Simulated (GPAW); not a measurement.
# The (110) face of bcc K (4-atom slab): surface electronic structure, part 2 of 3

How far below the vacuum do the levels of the (110) face of bcc K (4-atom slab) lie, and where along the normal do they sit?

GPAW 26.7.0; DFT, PBEsol, PAW datasets of GPAW, plane waves, scalar-relativistic.

So far, work function, upper face (eV): step 2 (relaxation) 2.43.

### Step 3. Layer-resolved bands, DOS and potential (continued)

A(k,E), total over k along the path and E. Zero: Fermi level.

Values in eV⁻¹, 12 rows by 16 columns, each cell a mean:
```
3.3 3.6 4.2 3.6 3.4 3.9 3.7 4.4 4.5 3.8 3.9 4.1 4.0 3.1 4.0 3.8
4.0 4.8 3.7 1.6 1.6 3.0 3.5 3.1 3.0 4.2 4.1 3.5 1.9 1.5 2.7 3.2
5.1 4.3 1.6 1.5 1.6 1.9 3.2 3.3 1.7 1.8 3.8 2.2 1.4 1.7 1.5 3.2
0.4 1.2 1.5 1.1 1.1 1.4 3.1 2.4 1.6 2.0 1.9 1.6 1.2 1.1 1.3 2.5
0.1 0.2 1.7 1.3 1.3 1.8 0.4 0.7 1.5 0.8 0.2 1.5 1.4 1.2 1.7 0.8
0.0 0.0 0.5 1.8 1.9 0.6 0.1 0.1 0.1 0.1 0.0 0.3 1.7 1.9 1.0 0.1
0.0 0.0 0.0 0.1 0.1 0.1 0.0 0.0 0.0 0.0 0.0 0.0 0.1 0.2 0.1 0.0
0.0 0.0 0.0 0.0 0.0 0.0 0.0 0.0 0.0 0.0 0.0 0.0 0.0 0.0 0.0 0.0
0.0 0.0 0.0 0.0 0.0 0.0 0.0 0.0 0.0 0.0 0.0 0.0 0.0 0.0 0.0 0.0
0.0 0.0 0.0 0.0 0.0 0.0 0.0 0.0 0.0 0.0 0.0 0.0 0.0 0.0 0.0 0.0
0.0 0.0 0.0 0.0 0.0 0.0 0.0 0.0 0.0 0.0 0.0 0.0 0.0 0.0 0.0 0.0
0.0 0.0 0.0 0.0 0.0 0.0 0.0 0.0 0.0 0.0 0.0 0.0 0.0 0.0 0.0 0.0
```
Columns: k along the path (Å⁻¹) from 0 to 4.53 (not evenly spaced); rows upwards: E (eV) from -7.7 to 3.18.

A(k,E), top over k along the path and E. Zero: Fermi level.

Ten even steps from '_' (0.00 eV⁻¹) to '@' (2.14 eV⁻¹), each cell a mean:
```
++++--==++++**==++++====******====++##==--++++**====**====**
::++@@======..____--====..--==++**==::****====..____::====::
******##++::......::==--++==------==****====--........==--==
++++++++::::::::::::--++++++++--::::++==++==::::::::::::==++
**##**::::::......::::========::::::::====::::........::--==
::..::::::....::....::::++==::....::::==--......::::....::==
______::::............::----::::::::::..::::........::..::::
______..::::......::::::____::::::::______::::........::::__
________..::::::::::::____________________..::::::::::::..__
__________::::::::::________________________..::::::::..____
____________......____________________________......________
____________________________________________________________
____________________________________________________________
____________________________________________________________
____________________________________________________________
____________________________________________________________
____________________________________________________________
____________________________________________________________
____________________________________________________________
____________________________________________________________
____________________________________________________________
____________________________________________________________
```
Columns: k along the path (Å⁻¹) from 0 to 4.53 (not evenly spaced); rows upwards: E (eV) from -7.7 to 3.18.

A(k,E), middle over k along the path and E. Zero: Fermi level.

Ten even steps from '_' (0.00 eV⁻¹) to '@' (1.64 eV⁻¹), each cell a mean:
```
++::..--++****==++++====****++++==****==--++++**==++++====**
..++==--====..____====--..::==**==::--====--==::____::==--::
::--**##**::......::--::--::----==****++==++--........----::
%%%%****--..........--==::--====::::========::........::==--
++%%@@--......__....::--**====......--++++......____....--++
++::--::..__......__..==::++--....::--++==....__....__..::==
______::::....__....::::##==..::::..::::::::............::++
______..::::__..__::::::__..--::::--::__::::::........::::..
________::..::::::..::..______::::________::..::::::::::::__
__________--......--..______________________::......::::____
____________------..__________________________::----::______
____________________________________________________________
____________________________________________________________
____________________________________________________________
____________________________________________________________
____________________________________________________________
____________________________________________________________
____________________________________________________________
____________________________________________________________
____________________________________________________________
____________________________________________________________
____________________________________________________________
```
Columns: k along the path (Å⁻¹) from 0 to 4.53 (not evenly spaced); rows upwards: E (eV) from -7.7 to 3.18.

Peaks of A(k,E) at the labelled points: for each region the eleven nearest the zero at most, each over 6 % of that point's highest, and the highest may be left out; weight and spread sum the levels within three half widths or 0.3 eV, so near peaks share levels. Peaks of the spectral function, the first 40 of 104 rows:

```
point  weight on  E (eV)  A (1/eV)  weight near the peak  rms spread of levels (eV)
(½,0)      total     0.6     4.635                     2                      0.089
(½,0)      total    0.78     5.632                     4                      0.154
(½,0)      total    0.94     7.725                     3                       0.09
(½,0)      total    1.38     6.017                     3                      0.141
(½,0)      total    1.64     4.611                     2                      0.116
(½,0)      total    2.02     6.042                     2                      0.039
(½,0)      total    3.22      9.55                     5                      0.127
(½,0)        top    0.96     2.234                 0.761                      0.073
(½,0)        top     1.4     1.683                 0.707                      0.122
(½,0)        top    1.64     0.978                 0.501                      0.108
(½,0)        top    2.02     2.401                 0.828                      0.039
(½,0)        top    3.22     2.614                 1.387                      0.129
(½,0)     middle     0.6      1.56                 0.759                      0.089
(½,0)     middle    0.76     1.673                 0.857                      0.122
(½,0)     middle    1.34      2.02                 0.689                      0.049
(½,0)     middle    1.64     1.269                 0.527                      0.114
(½,0)     middle    2.04     0.375                 0.083                      0.036
(½,0)     middle     3.2     1.723                 0.852                      0.132
    Γ      total   -2.06     3.448                     1                          0
    Γ      total    -1.7     3.499                     1                          0
    Γ      total   -1.06     3.347                     1                          0
    Γ      total   -0.28      3.33                     1                          0
    Γ      total    0.62     3.351                     1                          0
    Γ      total     1.3     3.425                     1                          0
    Γ      total    1.84      3.42                     1                          0
    Γ      total    2.88     5.721                     2                      0.046
    Γ      total    3.22     4.645                     3                      0.194
    Γ        top   -2.06     0.562                 0.148                          0
    Γ        top    -1.7     1.138                 0.338                          0
    Γ        top   -1.06     1.073                 0.323                          0
    Γ        top   -0.28     0.847                 0.252                          0
    Γ        top    0.62     1.038                 0.311                          0
    Γ        top     1.3      1.12                 0.334                          0
    Γ        top    1.84     0.666                 0.188                          0
    Γ        top     2.9     1.236                 0.417                      0.045
    Γ     middle   -2.06      1.19                 0.368                          0
    Γ     middle    -1.7     0.245                 0.043                          0
    Γ     middle   -1.06     0.983                 0.303                          0
    Γ     middle   -0.28     0.514                 0.152                          0
    Γ     middle    0.62     0.518                 0.155                          0
```

From the Fermi level. The planar mean, electrostatic potential by z:

| z (Å) | planar mean, electrostatic potential (eV) |
| --- | --- |
| 0.0 | 2.42 |
| 0.5 | 2.42 |
| 1.0 | 2.42 |
| 1.5 | 2.41 |
| 2.0 | 2.41 |
| 2.5 | 2.40 |
| 3.0 | 2.37 |
| 3.5 | 2.30 |
| 4.0 | 2.16 |
| 4.5 | 1.88 |
| 5.0 | 1.34 |
| 5.5 | 0.240 |
| 6.0 | -3.04 |
| 6.5 | -7.66 |
| 7.0 | -2.82 |
| 7.5 | 0.637 |
| 8.0 | 1.72 |
| 8.5 | 1.85 |
| 9.0 | 1.17 |
| 9.5 | -0.993 |
| 10.0 | -6.48 |
| 10.5 | -5.19 |
| 11.0 | -0.256 |
| 11.5 | 1.41 |
| 12.0 | 1.88 |
| 12.5 | 1.55 |
| 13.0 | 0.172 |
| 13.5 | -4.13 |
| 14.0 | -7.17 |
| 14.5 | -1.69 |
| 15.0 | 0.950 |
| 15.5 | 1.80 |
| 16.0 | 1.79 |
| 16.5 | 0.910 |
| 17.0 | -1.94 |
| 17.5 | -7.41 |
| 18.0 | -4.02 |
| 18.5 | -0.0742 |
| 19.0 | 1.21 |
| 19.5 | 1.82 |
| 20.0 | 2.13 |
| 20.5 | 2.29 |
| 21.0 | 2.36 |
| 21.5 | 2.39 |
| 22.0 | 2.41 |
| 22.5 | 2.41 |
| 23.0 | 2.42 |
| 23.5 | 2.42 |

The DOS has structure finer than the step of the table below, so its rows give means over 1 eV, whole bins alone (the curve runs from -17.2 to 3.1 eV). Peaks (eV: height): -15.6: 52.8.

The DOS by E, zero at the Fermi level; means over each step:

```csv
E (eV),DOS (states/eV/cell)
-16,18.5
-15,5.49
-14,0
-13,0
-12,0
-11,0
-10,0
-9,0
-8,0
-7,0
-6,0
-5,0
-4,0
-3,0
-2,0.547
-1,1.99
0,3.22
1,5.34
2,6.82
```

Electrostatic potential energy averaged over the atom's compensation charge by atom:

| atom | electrostatic potential energy averaged over the atom's compensation charge (eV) |
| --- | --- |
| K1 | -102 |
| K2 | -101 |
| K3 | -101 |
| K4 | -102 |

States with weight above 0.08 nearest the zero at (½,0) of the zone, within the window kept, -2.1 to 3.2 eV (levels that the program groups as degenerate share a row):

| E (eV) | weight, total | weight, top | weight, middle |
| --- | --- | --- | --- |
| 0.58 | 1.00 | 0.14 | 0.37 |
| 0.76 | 1.00 | 0.14 | 0.39 |
| 0.95 | 1.00 | 0.34 | 0.06 |
| 0.96 | 1.00 | 0.29 | 0.04 |
| 1.32 | 1.00 | 0.20 | 0.47 |
| 1.42 | 1.00 | 0.34 | 0.22 |
| 1.66 | 1.00 | 0.16 | 0.31 |
| 1.99 | 1.00 | 0.42 | 0.02 |
| 2.07 | 1.00 | 0.40 | 0.06 |
| 3.07 | 1.00 | 0.33 | 0.15 |

States with weight above 0.08 nearest the zero at Γ of the zone, within the window kept, -2.1 to 3.2 eV (levels that the program groups as degenerate share a row):

```csv
E (eV),"weight, total","weight, top","weight, middle"
-2.07,1.00,0.15,0.37
-1.69,1.00,0.34,0.04
-1.07,1.00,0.32,0.30
-0.28,1.00,0.25,0.15
0.62,1.00,0.31,0.15
1.30,1.00,0.33,0.15
1.84,1.00,0.19,0.10
2.83,1.00,0.18,0.08
2.93,1.00,0.24,0.20
3.22,1.00,0.19,0.29
```

States with weight above 0.08 nearest the zero at (0,½) of the zone, within the window kept, -2.1 to 3.2 eV (levels that the program groups as degenerate share a row):

| E (eV) | weight, total | weight, top | weight, middle |
| --- | --- | --- | --- |
| 0.07 | 2.00 | 0.29 | 0.77 |
| 0.38 | 2.00 | 0.62 | 0.09 |
| 0.94 | 2.00 | 0.61 | 0.68 |
| 1.61 | 2.00 | 0.66 | 0.21 |
| 2.09 | 2.00 | 0.60 | 0.30 |
| 2.88 | 2.00 | 0.36 | 0.64 |
| 3.17 | 2.00 | 0.73 | 0.14 |

States with weight above 0.08 nearest the zero at (½,½) of the zone, within the window kept, -2.1 to 3.2 eV (levels that the program groups as degenerate share a row):

```
E (eV)  weight, total  weight, top  weight, middle
  0.07           2.00         0.29            0.77
  0.38           2.00         0.62            0.09
  0.94           2.00         0.61            0.68
  1.61           2.00         0.66            0.21
  2.09           2.00         0.60            0.30
  2.88           2.00         0.36            0.64
  3.17           2.00         0.73            0.14
```

The largest force component on a free atom is 0.012 eV/Å, so the atoms are at rest for these settings too.

Cost of the run (GPAW, SCF and bands, PBEsol, K, 4 atoms, k-mesh 14×14×1, cutoff 420 eV): 18 min of wall time on 4 MPI ranks of Arm Neoverse N1, shared host.

[end of part 2 of 3]

[Logs are printed without paths, hosts, clocks, repeated set-up lines and the standing remarks that a program may print on its own settings, such as how far it seeks lower states.]

[Hosts, paths, dates, database ids (printed as entryN), source tags and the programs' standing remarks are cut or masked in the printed files.]

[Maps of the electrostatic potential energy from the unnamed code leave out the sawtooth potential of an applied field or a dipole correction, so their vacuum need not be flat; work functions include it.]
